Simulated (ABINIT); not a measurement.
**SnS2 (P-3m1): how ε∞ follows the gap**

The empty bands of SnS2 (P-3m1) are shifted up rigidly by Δ, and ε∞ along x is computed for each shift. x, y and z are the Cartesian axes of the input cell.

Cell: a, b, c = 3.639, 3.639, 5.868 Å (primitive vectors), 3 atoms.

Method: ABINIT 10.8.3, PBE, independent particles, k-mesh 12×12×6, Lorentzian half width 0.04 eV.

Launch of the response step: `optic optic.abi`. The series took 6.0 min in all, its band step included, on 4 threads of AMD EPYC (Zen 3) (shared host).

```tsv
Δ (eV)	ε∞ along x
0.00	?
0.40	8.337
0.80	7.824
1.20	7.384
1.60	7.002
2.00	6.666
```

With one effective transition at E₀ and fixed dipole strength, ε∞ − 1 = A/(E₀ + Δ), so 1/(ε∞ − 1) is linear in Δ.

Working, on the rows shown:

| x = Δ (eV) | y = 1/(ε∞ − 1) |
| --- | --- |
| 0.4 | 0.136295 |
| 0.8 | 0.146542 |
| 1.2 | 0.156642 |
| 1.6 | 0.166611 |
| 2 | 0.176491 |

Means: x̄ = 1.2, ȳ = 0.15652. Σ(x − x̄)(y − ȳ) = 0.04018, Σ(x − x̄)² = 1.6. Slope = 0.04018 / 1.6 = 0.02512; intercept = ȳ − slope · x̄ = 0.12638. Turned back into ε∞ along x, the line misses the rows shown by at most 0.0069.

**Question.** Predict the last column of the withheld row from the fit.

**Answer.** At x = 0 the line gives y = 0.12638, that is 8.913. The run gave 8.947, so the extrapolation is off by 0.034, 1.5 % of the range in the table.

Refitted with all rows, the slope is 0.02531 and the intercept 0.12609. These give E₀ = intercept/slope = 5.0 eV, far above the least direct gap of 1.95 eV: most of the screening comes from transitions well over the edge. Over the first step ε∞ falls by 17 % per eV. The cell comes from an older database entry, whose edges can be off by a per cent or so. Excitons are left out and so are local fields; PBE gaps are as a rule too small. The values come from a sum over the points of one k-mesh and carry its error, which grows as the direct gap shrinks. Spin-orbit coupling is left out.

[Logs are printed without paths, hosts, clocks, repeated set-up lines and the standing remarks that a program may print on its own settings, such as how far it seeks lower states.]
